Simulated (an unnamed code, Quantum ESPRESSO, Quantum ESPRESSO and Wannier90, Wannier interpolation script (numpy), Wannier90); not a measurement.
**Spin Hall response of MgCd**

Aim: the intrinsic spin Hall conductivity of MgCd and its change with filling.

Main program and level: Quantum ESPRESSO and Wannier90; PBE, plane waves, spinors with spin–orbit coupling; Wannier interpolation.

Report form: the programs' logs are mostly left out.

## 1. The structure

It takes space group Pm-3m (No. 221, cubic). Conventional cell: a = 3.473 Å, b = 3.473 Å, c = 3.473 Å, α = 90.00°, β = 90.00°, γ = 90.00°. Mg has 8 Cd at 3.01 Å nearest. Cd has 8 Mg at 3.01 Å nearest. Farther neighbours are not listed.

Coordinates:

```cif
data_structure
_symmetry_space_group_name_H-M 'P 1'
_symmetry_Int_Tables_number 1
_cell_length_a 3.4731
_cell_length_b 3.4731
_cell_length_c 3.4731
_cell_angle_alpha 90.000
_cell_angle_beta 90.000
_cell_angle_gamma 90.000
_cell_volume 41.89
loop_
_atom_site_label
_atom_site_type_symbol
_atom_site_fract_x
_atom_site_fract_y
_atom_site_fract_z
_atom_site_occupancy
Mg1 Mg 0.50000 0.50000 0.50000 1
Cd2 Cd 0.00000 0.00000 0.00000 1
```

The cell is taken from the Materials Project. The cell comes from a database of computed structures and need not be a phase that has been made.

## 2. SCF on spinors

A spin Hall current needs spin–orbit coupling here, so the states are spinors from the start. The run fixes the density and the energy scale for the windows of the Wannier step.

The input, scf.in:

```
&control
  calculation = 'scf', prefix = 'w', outdir = './tmp', pseudo_dir = './pseudo'
/
&system
  ibrav = 0, nat = 2, ntyp = 2
  ecutwfc = 87
  occupations = 'smearing', smearing = 'fd', degauss = 0.003675
  nbnd = 45
  noncolin = .true., lspinorb = .true.
/
&electrons
  conv_thr = 1e-09, mixing_beta = 0.4, mixing_mode = 'plain', electron_maxstep = 100
/
CELL_PARAMETERS angstrom
 3.47309620 0.00000000 0.00000000
 0.00000000 3.47309620 0.00000000
 0.00000000 0.00000000 3.47309620
ATOMIC_SPECIES
 Mg 1.0 Mg.upf
 Cd 1.0 Cd.upf
ATOMIC_POSITIONS crystal
 Mg 0.50000000 0.50000000 0.50000000
 Cd 0.00000000 0.00000000 0.00000000
K_POINTS automatic
 6 6 6 0 0 0
```

Started as:

```
OMP_NUM_THREADS=1 mpirun -n 4 pw.x -nk 4 -in scf.in > scf.out
```

Run time: 18 s. Hardware: 4 MPI ranks of Intel Xeon Platinum 8488C (Sapphire Rapids), shared host.

Read from the output:

```yaml
fermi_energy: 10.96 eV
```

The run, held to time reversal, converged; its Fermi energy lies at 10.96 eV on this program's zero.

## 3. States along a path

A path that lies mostly off the mesh serves as the test of the interpolation.

The input, bands.in:

```
&control
  calculation = 'bands', prefix = 'w', outdir = './tmp', pseudo_dir = './pseudo', verbosity = 'low'
/
&system
  ibrav = 0, nat = 2, ntyp = 2
  ecutwfc = 87
  occupations = 'smearing', smearing = 'fd', degauss = 0.003675
  nbnd = 45
  noncolin = .true., lspinorb = .true.
/
&electrons
  conv_thr = 1e-09, mixing_beta = 0.4, mixing_mode = 'plain', electron_maxstep = 100, diago_full_acc = .true.
/
CELL_PARAMETERS angstrom
 3.47309620 0.00000000 0.00000000
 0.00000000 3.47309620 0.00000000
 0.00000000 0.00000000 3.47309620
ATOMIC_SPECIES
 Mg 1.0 Mg.upf
 Cd 1.0 Cd.upf
ATOMIC_POSITIONS crystal
 Mg 0.50000000 0.50000000 0.50000000
 Cd 0.00000000 0.00000000 0.00000000
K_POINTS crystal_b
6
 0.00000000 0.00000000 0.00000000 10
 0.00000000 0.50000000 0.00000000 10
 0.50000000 0.50000000 0.00000000 10
 0.00000000 0.00000000 0.00000000 10
 0.50000000 0.50000000 0.50000000 10
 0.00000000 0.50000000 0.00000000 10
```

Started as:

```
OMP_NUM_THREADS=1 mpirun -n 4 pw.x -nk 4 -in bands.in > bands.out
```

Elapsed: 44 s, on 4 MPI ranks.

## 4. Non-self-consistent run

This interface needs every point of a uniform mesh, without symmetry, and many empty states for the outer window.

The input, nscf.in:

```
&control
  calculation = 'nscf', prefix = 'w', outdir = './tmp', pseudo_dir = './pseudo', verbosity = 'low'
/
&system
  ibrav = 0, nat = 2, ntyp = 2
  ecutwfc = 87
  occupations = 'smearing', smearing = 'fd', degauss = 0.003675
  nbnd = 70
  noncolin = .true., lspinorb = .true.
  nosym = .true., noinv = .true.
/
&electrons
  conv_thr = 1e-09, mixing_beta = 0.4, mixing_mode = 'plain', electron_maxstep = 100, diago_full_acc = .true.
/
CELL_PARAMETERS angstrom
 3.47309620 0.00000000 0.00000000
 0.00000000 3.47309620 0.00000000
 0.00000000 0.00000000 3.47309620
ATOMIC_SPECIES
 Mg 1.0 Mg.upf
 Cd 1.0 Cd.upf
ATOMIC_POSITIONS crystal
 Mg 0.50000000 0.50000000 0.50000000
 Cd 0.00000000 0.00000000 0.00000000
K_POINTS crystal
64
 0.0000000000 0.0000000000 0.0000000000 0.01562500
 0.0000000000 0.0000000000 0.2500000000 0.01562500
 0.0000000000 0.0000000000 0.5000000000 0.01562500
 ... (the rest of the uniform mesh)
```

Started as:

```
OMP_NUM_THREADS=1 mpirun -n 4 pw.x -nk 4 -in nscf.in > nscf.out
```

It took 1.7 min on 4 MPI ranks.

## 5. The interface to Wannier90

Overlaps between neighbouring points give spreads and the position operator; the spin matrices serve the spin current.

The input, pw2wan.in:

```
&inputpp
  outdir = './tmp', prefix = 'w', seedname = 'w'
  write_mmn = .true., write_amn = .true., write_spn = .true., spn_formatted = .true.
/
```

Started as:

```
OMP_NUM_THREADS=1 mpirun -n 4 pw2wannier90.x -in pw2wan.in > pw2wannier90.out
```

Wall time 16 s (4 MPI ranks).

## 6. Wannier90

The subspace is chosen for smoothness across the zone with the frozen states kept; with no localisation steps the functions are the projections of the trial orbitals on that subspace.

The input, w.win:

```
num_wann = 26
num_bands = 54
exclude_bands = 1-16
dis_win_max = 36.78
dis_froz_max = 13.96
dis_num_iter = 40
dis_conv_tol = 1e-7
dis_mix_ratio = 0.8
num_iter = 0
conv_tol = 1e-6
conv_window = 4
num_print_cycles = 50
guiding_centres = true
spinors = true
spn_formatted = true
write_u_matrices = true
begin projections
f=0.500000,0.500000,0.500000:s;p
f=0.000000,0.000000,0.000000:s;p;d
end projections
begin unit_cell_cart
ang
 3.47309620 0.00000000 0.00000000
 0.00000000 3.47309620 0.00000000
 0.00000000 0.00000000 3.47309620
end unit_cell_cart
begin atoms_frac
Mg 0.50000000 0.50000000 0.50000000
Cd 0.00000000 0.00000000 0.00000000
end atoms_frac
mp_grid = 4 4 4
begin kpoints
 0.0000000000 0.0000000000 0.0000000000
 0.0000000000 0.0000000000 0.2500000000
 0.0000000000 0.0000000000 0.5000000000
 ... (the rest of the uniform mesh)
end kpoints
```

Started as:

```
OMP_NUM_THREADS=1 mpirun -n 4 wannier90.x w > wannier90.out
```

Wannier90's subspace iteration was stopped at its cap, which is common practice; the check of the interpolation is the first test of the model.

Read from the output:

* gauge-invariant spread: 25.04 Å²
* diagonal spread: 1.77e-4 Å²
* off-diagonal spread: 17.01 Å²
* total spread: 42.05 Å²

## 7. Check of the interpolation

Before any sum the model is held against the path.

The input, w.win:

```
(the same file with)
geninterp = true
```

Started as:

```
OMP_NUM_THREADS=1 postw90.x w > geninterp.out
```

Wannier model against the run's bands. The electronic bands at the labelled points (eV, zero at the Fermi level; # counts the bands kept):

| point | #1 | #2 | #3 | #4 | #5 | #6 | #7 | #8 |
| --- | --- | --- | --- | --- | --- | --- | --- | --- |
| Γ | -8.32 | -8.32 | 3.54 | 3.54 | 3.86 | 3.86 | 3.86 | 3.86 |
| halfway | -7.46 | -7.46 | -0.66 | -0.66 | 5.05 | 5.05 | 5.30 | 5.30 |
| X | -5.03 | -5.03 | -4.61 | -4.61 | 7.78 | 7.78 | 8.28 | 8.28 |
| halfway | -4.35 | -4.35 | -3.66 | -3.66 | 2.15 | 2.15 | 4.02 | 4.02 |
| M | -2.06 | -2.06 | -1.99 | -1.99 | -1.91 | -1.91 | 0.36 | 0.36 |
| halfway | -6.61 | -6.61 | -0.10 | -0.10 | 0.47 | 0.47 | 6.41 | 6.41 |
| Γ | -8.32 | -8.32 | 3.54 | 3.54 | 3.86 | 3.86 | 3.86 | 3.86 |
| halfway | -5.77 | -5.77 | 0.72 | 0.72 | 0.85 | 0.85 | 1.49 | 1.49 |
| R | 0.56 | 0.56 | 0.93 | 0.93 | 0.93 | 0.93 | 1.44 | 1.44 |
| halfway | -3.61 | -3.61 | -2.75 | -2.75 | 2.84 | 2.84 | 3.55 | 3.55 |
| X | -5.03 | -5.03 | -4.61 | -4.61 | 7.78 | 7.78 | 8.28 | 8.28 |

The same for DFT:

| point | #1 | #2 | #3 | #4 | #5 | #6 | #7 | #8 |
| --- | --- | --- | --- | --- | --- | --- | --- | --- |
| Γ | -8.32 | -8.32 | 3.54 | 3.54 | 3.86 | 3.86 | 3.86 | 3.86 |
| X | -5.03 | -5.03 | -4.61 | -4.61 | 6.31 | 6.31 | 6.62 | 6.62 |
| M | -2.06 | -2.06 | -1.99 | -1.99 | -1.91 | -1.91 | 0.36 | 0.36 |
| Γ | -8.32 | -8.32 | 3.54 | 3.54 | 3.86 | 3.86 | 3.86 | 3.86 |
| R | 0.56 | 0.56 | 0.93 | 0.93 | 0.93 | 0.93 | 1.44 | 1.44 |
| X | -5.03 | -5.03 | -4.61 | -4.61 | 6.31 | 6.31 | 6.62 | 6.62 |

Numbers from this step:

```yaml
miss_along_the_path_near_the_fermi_energy_r_m_s: 0.1403 eV
miss_along_the_path_near_the_fermi_energy_largest: 0.3664 eV
```

## 8. Sums over the zone

Now the model is summed over the zone. Several meshes show the convergence; the finer ones use the symmetry of the state to skip equivalent points.

A script takes Wannier90's subspace and gauge as they are, with no iterations of its own, and reads the exact spin matrices. Pairs of states closer than 0.02 eV are damped in the spin and orbital sums (the key broadening serves the optics alone). Meshes are rounded to multiples of the Wannier mesh, and the results are averaged over the point group, which imposes its zeros and equalities. The key l_leaves_out drops the listed p shells from the orbital operator. 

The input, berry.in:

```
seed = w
model = wannier90
reduce_mesh = true
fermi_energy = 10.95869
temperature = 300
threads = 4
electrons = 14
meshes = 28 28 28  60 60 60  92 92 92
outer_window = 1.25 36.78
frozen_window = 1.25 13.96
l_leaves_out = 2 4  # p shells of the metals
broadening = 0.1
```

Started as:

```
python berry.py berry.in
```

Elapsed: 20 s, on 4 threads; peak memory 0.21 GiB; 76 s of CPU time.

The model misses the run's bands near the Fermi energy by more than 50 meV r.m.s. or 400 meV, so its sums are not taken as properties.

Numbers from this step:

```
least singular value of the projections            : 0.3424
miss along the path near the Fermi energy, r.m.s.  : 0.1403 eV
miss along the path near the Fermi energy, largest : 0.3664 eV
```

## 9. Spin Hall conductivity by postw90

postw90 gives one component by its own formula, as a check of size and sign.

The input, w.win:

```
(the same file with)
berry = true
berry_task = shc
shc_method = qiao
berry_kmesh = 24 24 24
shc_alpha = 1
shc_beta = 2
shc_gamma = 3
kubo_adpt_smr = false
kubo_smr_fixed_en_width = 0.02
fermi_energy_min = 9.9587
fermi_energy_max = 11.9587
fermi_energy_step = 0.1
```

Started as:

```
OMP_NUM_THREADS=1 mpirun -n 4 postw90.x w > shc.out
```

T = 0 K, mesh [24, 24, 24]. The spin Hall conductivity, z:xy by shift of the Fermi energy, zero at the Fermi energy typed for the model:

| shift of the Fermi energy (eV) | spin Hall conductivity, z:xy ((hbar/e) S/cm) |
| --- | --- |
| -1.000 | 95 |
| -0.900 | 29.8 |
| -0.800 | 66.3 |
| -0.700 | 81.3 |
| -0.600 | 22.7 |
| -0.500 | 60 |
| -0.400 | 64.6 |
| -0.300 | 20.1 |
| -0.200 | 24.7 |
| -0.100 | -23.7 |
| 0.000 | -40.8 |
| 0.100 | -279 |
| 0.200 | -703 |
| 0.300 | -101 |
| 0.400 | -702 |
| 0.500 | 18.1 |
| 0.600 | 45.9 |
| 0.700 | 6.1 |
| 0.800 | -803 |
| 0.900 | -117 |
| 1.000 | -135 |

The scan is centred on the Fermi energy typed for the model. At zero temperature and on this coarse mesh it is a rough check.

## 10. Outcome

* Hall conductivities: none obtained

What this shows: No Hall value is taken from this chain: the model missed its limits, as told above.

[Logs and program files are shortened in this print: banners, set-up blocks, solver, clock and traceback lines can be left out without a mark of their own.]

[Logs are printed without paths, hosts, clocks, repeated set-up lines and the standing remarks that a program may print on its own settings, such as how far it seeks lower states.]

[Hosts, paths, dates, database ids (printed as entryN), source tags and the programs' standing remarks are cut or masked in the printed files.]

[Where a cell is said to come from a database of computed structures, the database is the Materials Project.]

[Lattice constants of own cells that a recipe calls measured were typed without a cited source.]

[This study's Quantum ESPRESSO runs used version 7.5.]
